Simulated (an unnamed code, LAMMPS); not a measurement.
# Hybrid functionals on liquid Al2O3 at 2363 K (220 atoms)

Aim: see how levels and forces of liquid Al2O3 at 2363 K (220 atoms) change from semilocal to hybrid functionals, and at what cost.

Calculated with the unnamed code; Kohn-Sham DFT, PBE, PAW (set soft_2), plane waves.

This is a report of a sequence of runs, with most program output left out.

### Step 1. The starting structure

The cell holds 220 atoms: 88 Al and 132 O. Cell: a = 13.644 Å, b = 13.644 Å, c = 13.644 Å, α = 90.0°, β = 90.0°, γ = 90.0°. 220 atoms (88 Al, 132 O) placed at random at 2.93 g/cm³, melted at 4500 K for 20 ps at fixed volume with the Morse and Coulomb pair potential with partial charges (Pedone, Malavasi, Menziani, Cormack and Segre, J. Phys. Chem. B 110, 11780 (2006)). Snapshot at the end of a hold of 20 ps at 2363 K and fixed volume.

Limits known from the start: The starting topology of bonds comes from the classical model, and needn't be the one that DFT or experiment would give. Sampling is at Γ alone, for a cell whose shortest periodic width is 14 Å.

### Step 2. Making the structure

A classical potential supplies the starting structure, since it reaches far longer times than DFT.

This step: classical MD, Morse and Coulomb pair potential with partial charges (Pedone, Malavasi, Menziani, Cormack and Segre, J. Phys. Chem. B 110, 11780 (2006)) (LAMMPS 22 Jul 2025 - Update 4).

File in.lmp:

```
# melt-quench of Al88O132
units metal
atom_style charge
boundary p p p
region box block 0 13.6438 0 13.6438 0 13.6438
create_box 2 box
mass 1 26.9815   # Al
mass 2 15.9990   # O
create_atoms 1 random 88 891320 NULL overlap 1.5 maxtry 2000
create_atoms 2 random 132 891327 NULL overlap 1.5 maxtry 2000
pair_style hybrid/overlay pedone 5.5 coul/long 8.0
pair_coeff * * coul/long
pair_coeff 1 2 pedone 0.361581 1.900442 2.164818 0.9   # Al-O
pair_coeff 2 2 pedone 0.042395 1.379316 3.618701 22   # O-O
set type 1 charge 1.8
set type 2 charge -1.2
kspace_style pppm 1.0e-4
neigh_modify delay 0 every 1 check yes
thermo_style custom step time temp pe press density
thermo_modify norm yes
timestep 0.002
thermo 100
min_style cg
minimize 1e-4 1e-4 200 2000
reset_timestep 0
velocity all create 4500 891321 mom yes dist gaussian
fix lim all nve/limit 0.05
fix lan all langevin 4500 4500 0.2 891322 zero yes
thermo 500
run 1000 post no
unfix lim
unfix lan
thermo 1666
fix md all nvt temp 4500 4500 0.2
run 10000 post no
unfix md
thermo 1666
fix md all nvt temp 4500 2363 0.2
run 5000 post no
unfix md
compute msd all msd com yes
thermo 2500
fix md all nvt temp 2363 2363 0.2
run 10000 post no
print "== T2363: mean square displacement over the hold $(c_msd[4]:%.2f) A^2"
unfix md
uncompute msd
write_dump all custom T2363.dump id type xs ys zs modify sort id
```

Command:

```
$ lmp -in in.lmp -log none -nocite
```

### Step 3. Plane-wave single point

The first run fixes the reference, at a cutoff of 420 eV.

File input.yaml:

```yaml
crystal:
  lattice:
    - [13.6438, 0.0, 0.0]
    - [0.0, 13.6438, 0.0]
    - [0.0, 0.0, 13.6438]
  atoms:
    - { symbol: Al, position: [0.09562, 0.29061, 0.07516] }
    - { symbol: Al, position: [0.66768, 0.27562, 0.21043] }
    - { symbol: Al, position: [0.75453, 0.08786, 0.34498] }
    - { symbol: Al, position: [0.22474, 0.31674, 0.33586] }
    - { symbol: Al, position: [0.61301, 0.92456, 0.50813] }
    - { symbol: Al, position: [0.72161, 0.0285, 0.90387] }
    - { symbol: Al, position: [0.7338, 0.36455, 0.04202] }
    - { symbol: Al, position: [0.12013, 0.25417, 0.48806] }
    - { symbol: Al, position: [0.76795, 0.27019, 0.85211] }
    - { symbol: Al, position: [0.39395, 0.49177, 0.91394] }
    - { symbol: Al, position: [0.01424, 0.76779, 0.80116] }
    - { symbol: Al, position: [0.53689, 0.3187, 0.35096] }
    - { symbol: Al, position: [0.91968, 0.22106, 0.37278] }
    - { symbol: Al, position: [0.62772, 0.17693, 0.98348] }
    - { symbol: Al, position: [0.47071, 0.75317, 0.17586] }
    - { symbol: Al, position: [0.55108, 0.74045, 0.41222] }
    - { symbol: Al, position: [0.44439, 0.53977, 0.49537] }
    - { symbol: Al, position: [0.12362, 0.9227, 0.13157] }
    - { symbol: Al, position: [0.9192, 0.13484, 0.58036] }
    - { symbol: Al, position: [0.00115, 0.39604, 0.33399] }
    - { symbol: Al, position: [0.40245, 0.17824, 0.97485] }
    - { symbol: Al, position: [0.69076, 0.64393, 0.80392] }
    - { symbol: Al, position: [0.44617, 0.08871, 0.52528] }
    - { symbol: Al, position: [0.82151, 0.53534, 0.93492] }
    - { symbol: Al, position: [0.90923, 0.94438, 0.81943] }
    - { symbol: Al, position: [0.09171, 0.99955, 0.61077] }
    - { symbol: Al, position: [0.57028, 0.61126, 0.98265] }
    - { symbol: Al, position: [0.79165, 0.07756, 0.14151] }
    - { symbol: Al, position: [0.05449, 0.59852, 0.70211] }
    - { symbol: Al, position: [0.74581, 0.63343, 0.40018] }
    - { symbol: Al, position: [0.95242, 0.11176, 0.78926] }
    - { symbol: Al, position: [0.16531, 0.78366, 0.33065] }
    [... 182 atom lines left out ...]
    - { symbol: O, position: [0.43813, 0.3274, 0.93737] }
    - { symbol: O, position: [0.676, 0.14382, 0.1472] }
    - { symbol: O, position: [0.02167, 0.98205, 0.12074] }
    - { symbol: O, position: [0.16749, 0.60723, 0.14317] }
    - { symbol: O, position: [0.08384, 0.6878, 0.30506] }
    - { symbol: O, position: [0.2434, 0.24626, 0.98164] }
kpoints:
  mp_grid: { grid: [1, 1, 1] }
hamiltonian:
  xc: pbe
scf:
  occupations: { method: fermi_dirac, width: 0.204 }
output:
  forces: true
  stress: true
  populations: true
  dos:
    method: { smearing: { sigma: 0.08 } }
    de: 0.1
    projected: { site_lists: { Al: [Al], O: [O] } }
  eigenvalues: true
  write_density: true
  write_potential: true
  volumetric_format: npy
```

Command:

```
$ dft run input.yaml --threads 10 --pin off --max-ram 102400MiB --backend cuda --events-out ev --progress --plain --runs-dir out
```

Wall time 5.2 s (1 × NVIDIA H100 80GB HBM3 with 10 threads of AMD EPYC 7R13 (Zen 3), shared host); peak memory 1.4 GiB.

That memory is the host's; the program planned up to 7.4 GiB on the GPU.

The run gave:

```yaml
free_energy: -122398.2101 eV
free_energy_per_atom: -556.3555 eV/atom
scf_cycles: 11
pressure: 8.269 GPa
r_m_s_force_component: 2.413 eV/Å
longest_force: 12.91 eV/Å
fermi_energy: 6.566 eV
spacing_of_highest_filled_and_lowest_empty_level: 1.359 eV
levels_partly_filled_by_over_2_per_cent: 2
spilling_of_the_projection: 0.008886
```

The r.m.s. force component of 2.4 eV/Å and the pressure of 8.3 GPa set the scale for the differences below.

### Step 4. Functional HSE06

HSE06 mixes in a quarter of exact exchange at short range, which counters self-interaction, at a higher cost.

This step: Kohn-Sham DFT, HSE06, PAW (set soft_2), plane waves (unnamed code).

input.yaml: that of step 3 with these lines changed.

```diff
@@ -10,3 +10,3 @@
 hamiltonian:
-  xc: pbe
+  xc: hse06
 scf:
@@ -22,4 +22 @@
   eigenvalues: true
-  write_density: true
-  write_potential: true
-  volumetric_format: npy
```

Run time: 73 s. Hardware: 1 × NVIDIA H100 80GB HBM3 with 10 threads; peak memory 11 GiB; 7.9 min of CPU time.

That memory is the host's; the program planned up to 9.6 GiB on the GPU.

The program notes that the exchange threshold is loose for the stress and the SCF threshold is loose for the stress.

Forces differ from the reference by 166 meV/Å r.m.s., 6.9 % of their size; the pressure by -5.6 GPa and the gap by +1.3 eV. It took 73 s and 28 cycles; the reference's time can't be set against it, since the two runs asked for unlike analyses.

Read from the output:

* free energy: -122417.3515 eV
* free energy per atom: -556.4425 eV/atom
* SCF cycles: 28
* pressure: 2.686 GPa
* r.m.s. force component: 2.415 eV/Å
* longest force: 12.86 eV/Å
* Fermi energy: 6.21 eV
* gap (highest filled to lowest empty level): 2.702 eV
* spilling of the projection: 0.009348

Length of the force by element and coordination:

```tsv
element	coordination	atoms	mean length of the force (eV/Å)	spread	least	most
Al	all	88	4.36	2.28	0.616	12.9
Al	3	2	3.06	1.12	1.93	4.18
Al	4	38	4.71	2.31	0.659	12.9
Al	5	43	4.07	2.29	0.616	10.7
Al	6	5	4.60	1.59	2.12	6.87
O	all	132	3.13	1.81	0.308	9.96
O	2	22	3.04	1.48	0.560	6.50
O	3	81	3.32	1.79	0.308	8.80
O	4	29	2.67	2.01	0.463	9.96
```

Löwdin charges by element and coordination (they lack the spilled electrons, 0.045 e an atom on average):

```tsv
element	coordination	atoms	mean charge (e)	spread	least	most
Al	all	88	1.41	0.0412	1.32	1.51
Al	3	2	1.48	0.0018	1.48	1.48
Al	4	38	1.42	0.0435	1.35	1.51
Al	5	43	1.39	0.032	1.32	1.45
Al	6	5	1.38	0.0174	1.35	1.40
O	all	132	-0.863	0.031	-0.936	-0.800
O	2	22	-0.889	0.0274	-0.936	-0.836
O	3	81	-0.866	0.026	-0.917	-0.816
O	4	29	-0.834	0.0218	-0.904	-0.800
```

States in the cell by windows of 1 eV, zero at the Fermi level; the larger projections on atomic orbitals stand beside the total:

```tsv
from (eV)	to (eV)	total	O p	Al p	Al s
-14	-12	0.0	0.0	0.0	0.0
-12	-11	2.0	1.5	0.1	0.3
-11	-10	25.9	19.9	2.0	3.4
-10	-9	50.3	38.9	4.3	5.7
-9	-8	78.5	61.7	8.7	5.8
-8	-7	99.4	80.7	11.2	4.5
-7	-6	115.7	98.3	11.4	2.8
-6	-5	124.3	110.7	8.7	1.7
-5	-4	124.9	114.9	5.9	1.1
-4	-3	111.2	104.6	3.6	0.6
-3	-2	49.8	47.2	1.3	0.2
-2	-1	10.0	9.5	0.3	0.0
-1	1	0.0	0.0	0.0	0.0
1	2	2.1	0.2	0.3	1.1
2	3	10.7	2.0	3.8	2.9
3	4	19.1	3.1	7.2	5.1
4	5	33.3	5.3	14.3	7.8
```

The curve was stored every 0.10 eV, coarse against its broadening of 0.08 eV, so these counts are rough.

Between -25 and -14 eV lie 264 more states.

The levels nearest the highest filled one (over half full), pooled over k-points and spins:

```tsv
level less the highest filled one (eV)	occupation
-0.748	2
-0.462	2
-0.382	2
-0.304	2
-0.218	2.00
0	2.00
2.70	0.004
3.48	0
3.74	0
3.76	0
4.03	0
4.29	0
```

### Step 5. Functional r2SCAN (500 eV)

The meta-GGA r2SCAN uses the kinetic energy density as well as the density and its gradient. Besides, the cutoff goes from 420 to 500 eV.

This step: Kohn-Sham DFT, r2SCAN, PAW (set soft_2), plane waves (unnamed code).

input.yaml: that of step 4 with these lines changed.

```diff
@@ -10,3 +10,3 @@
 hamiltonian:
-  xc: hse06
+  xc: r2scan
 scf:
```

Elapsed: 5.2 s, on 1 × NVIDIA H100 80GB HBM3 with 10 threads; peak memory 1.6 GiB.

That memory is the host's; the program planned up to 9 GiB on the GPU.

Forces differ from the reference by 126 meV/Å r.m.s., 5.2 % of their size; the pressure by -5.1 GPa and the gap by +0.45 eV.

### Step 6. Functional LDA

LDA has no gradient correction and tends to overbind.

This step: Kohn-Sham DFT, LDA, PAW (set soft_2), plane waves (unnamed code).

input.yaml: that of step 5 with these lines changed.

```diff
@@ -10,3 +10,3 @@
 hamiltonian:
-  xc: r2scan
+  xc: lda
 scf:
```

Elapsed: 3.9 s, on 1 × NVIDIA H100 80GB HBM3 with 10 threads; peak memory 1.4 GiB; 6.9 s of CPU time.

That memory is the host's; the program planned up to 7.5 GiB on the GPU.

Forces differ from the reference by 169 meV/Å r.m.s., 7.0 % of their size; the pressure by -8.3 GPa and the gap by -0.066 eV.

### Step 7. Functional HSE06, support functions

HSE06 mixes in a quarter of exact exchange at short range, which counters self-interaction, at a higher cost. Besides, the program derives a nominal cutoff of 464 eV for this run, against the reference's 420 and the basis becomes support functions.

This step: Kohn-Sham DFT, HSE06, PAW (set soft_2), localised support functions (medium) (unnamed code).

input.yaml, the sections that differ from step 6:

```yaml
hamiltonian:
  xc: hse06
scf:
  occupations: { method: fermi_dirac, width: 0.204 }
  eigensolver: { kind: { support_functions: { accuracy: medium } } }
  max_iter: 150
output:
  forces: true
  stress: true
  populations: true
  dos:
    method: { smearing: { sigma: 0.08 } }
    de: 0.1
    projected: { site_lists: { Al: [Al], O: [O] } }
# crystal, kpoints: as in step 6
```

Wall time 21 s (1 × NVIDIA H100 80GB HBM3 with 10 threads); peak memory 3.5 GiB.

That memory is the host's; the program planned up to 16.5 GiB on the GPU.

The program notes that the band table was not solved further than the SCF left it and it switched symmetry off.

Keys that differ from the reference: hamiltonian.xc = "hse06", support_functions.accuracy = "medium" and scf.max_iter = 150.

Forces differ from the reference by 166 meV/Å r.m.s., 6.9 % of their size; the pressure by -5.6 GPa and the gap by +1.3 eV. It took 21 s and 13 cycles; the reference's time can't be set against it, since the two runs asked for unlike analyses. The two runs also began from different starting densities, which bears on cycles and time. Against plane waves with the same functional the forces differ by 0.97 meV/Å r.m.s.

### Step 8. Functional PBE0

PBE0 mixes in a quarter of exact exchange at all ranges.

This step: Kohn-Sham DFT, PBE0, PAW (set soft_2), plane waves (unnamed code).

input.yaml, the sections that differ from step 7:

```yaml
hamiltonian:
  xc: pbe0
scf:
  occupations: { method: fermi_dirac, width: 0.204 }
output:
  forces: true
  stress: true
  populations: true
  dos:
    method: { smearing: { sigma: 0.08 } }
    de: 0.1
    projected: { site_lists: { Al: [Al], O: [O] } }
  eigenvalues: true
# crystal, kpoints: as in step 7
```

Elapsed: 76 s, on 1 × NVIDIA H100 80GB HBM3 with 10 threads; peak memory 11 GiB.

That memory is the host's; the program planned up to 9.6 GiB on the GPU.

Forces differ from the reference by 168 meV/Å r.m.s., 7.0 % of their size; the pressure by -5.7 GPa and the gap by +2.1 eV. It took 76 s and 30 cycles; the reference's time can't be set against it, since the two runs asked for unlike analyses.

### Step 9. Functional PBEsol

PBEsol restores the gradient expansion of exchange for slowly varying densities and usually gives shorter bonds in solids than PBE.

This step: Kohn-Sham DFT, PBEsol, PAW (set soft_2), plane waves (unnamed code).

input.yaml: that of step 8 with these lines changed.

```diff
@@ -10,3 +10,3 @@
 hamiltonian:
-  xc: pbe0
+  xc: pbesol
 scf:
```

It took 3.5 s on 1 × NVIDIA H100 80GB HBM3 with 10 threads; peak memory 1.4 GiB.

That memory is the host's; the program planned up to 7.4 GiB on the GPU.

Forces differ from the reference by 50 meV/Å r.m.s., 2.1 % of their size; the pressure by -3.5 GPa and the gap by -0.045 eV.

### Step 10. Functional B3LYP

B3LYP mixes in a fifth of exact exchange at all ranges, with LYP correlation.

This step: Kohn-Sham DFT, B3LYP, PAW (set soft_2), plane waves (unnamed code).

input.yaml: that of step 9 with these lines changed.

```diff
@@ -10,3 +10,3 @@
 hamiltonian:
-  xc: pbesol
+  xc: b3lyp
 scf:
```

Wall time 69 s (1 × NVIDIA H100 80GB HBM3 with 10 threads); peak memory 11 GiB.

That memory is the host's; the program planned up to 9.6 GiB on the GPU.

Forces differ from the reference by 197 meV/Å r.m.s., 8.2 % of their size; the pressure by -3.3 GPa and the gap by +1.7 eV. It took 69 s and 20 cycles; the reference's time can't be set against it, since the two runs asked for unlike analyses.

### Step 11. Functional PBE0, support functions

PBE0 mixes in a quarter of exact exchange at all ranges. Besides, the program derives a nominal cutoff of 464 eV for this run, against the reference's 420 and the basis becomes support functions.

This step: Kohn-Sham DFT, PBE0, PAW (set soft_2), localised support functions (medium) (unnamed code).

input.yaml, the sections that differ from step 10:

```yaml
hamiltonian:
  xc: pbe0
scf:
  occupations: { method: fermi_dirac, width: 0.204 }
  eigensolver: { kind: { support_functions: { accuracy: medium } } }
  max_iter: 150
output:
  forces: true
  stress: true
  populations: true
  dos:
    method: { smearing: { sigma: 0.08 } }
    de: 0.1
    projected: { site_lists: { Al: [Al], O: [O] } }
# crystal, kpoints: as in step 10
```

Run time: 1.8 min. Hardware: 1 × NVIDIA H100 80GB HBM3 with 10 threads; peak memory 4 GiB; 11 min of CPU time.

That memory is the host's; the program planned up to 39 GiB on the GPU.

Keys that differ from the reference: hamiltonian.xc = "pbe0", support_functions.accuracy = "medium" and scf.max_iter = 150.

Forces differ from the reference by 169 meV/Å r.m.s., 7.0 % of their size; the pressure by -5.7 GPa and the gap by +2.1 eV. It took 1.8 min and 15 cycles; the reference's time can't be set against it, since the two runs asked for unlike analyses. The two runs also began from different starting densities, which bears on cycles and time. Against plane waves with the same functional the forces differ by 0.98 meV/Å r.m.s.

### Step 12. Cost against change

Each row is set against the plane-wave reference (Kohn-Sham DFT, PBE, PAW (set soft_2), plane waves; r.m.s. force component 2.41 eV/Å). Times are for 1 × NVIDIA H100 80GB HBM3 with 10 threads of AMD EPYC 7R13 (Zen 3), shared host. The reference's time includes grids, which some other runs skip.

```tsv
run	Δ force, r.m.s. (meV/Å)	share of r.m.s. force (%)	Δ pressure (GPa)	Δ gap (eV)	cycles	time	host memory (GiB)	planned on the GPU (GiB)
reference	-	-	-	-	11	5.2 s	1.4	7.4
functional HSE06	166	6.87	-5.58	1.34	28	73 s	11	9.6
functional r2SCAN (500 eV)	126	5.24	-5.06	0.450	11	5.2 s	1.6	9
functional LDA	169	7.02	-8.34	-0.0658	12	3.9 s	1.4	7.5
functional HSE06, support functions	166	6.89	-5.59	1.34	13	21 s	3.5	16
functional PBE0	168	6.98	-5.67	2.08	30	76 s	11	9.6
functional PBEsol	50.4	2.09	-3.53	-0.0449	12	3.5 s	1.4	7.4
functional B3LYP	197	8.16	-3.25	1.73	20	69 s	11	9.6
functional PBE0, support functions	169	6.99	-5.67	2.08	15	1.8 min	4.0	39
```

[end of part 1 of 2]

[Logs are printed without paths, hosts, clocks, repeated set-up lines and the standing remarks that a program may print on its own settings, such as how far it seeks lower states.]

[Hosts, paths, dates, database ids (printed as entryN), source tags and the programs' standing remarks are cut or masked in the printed files.]
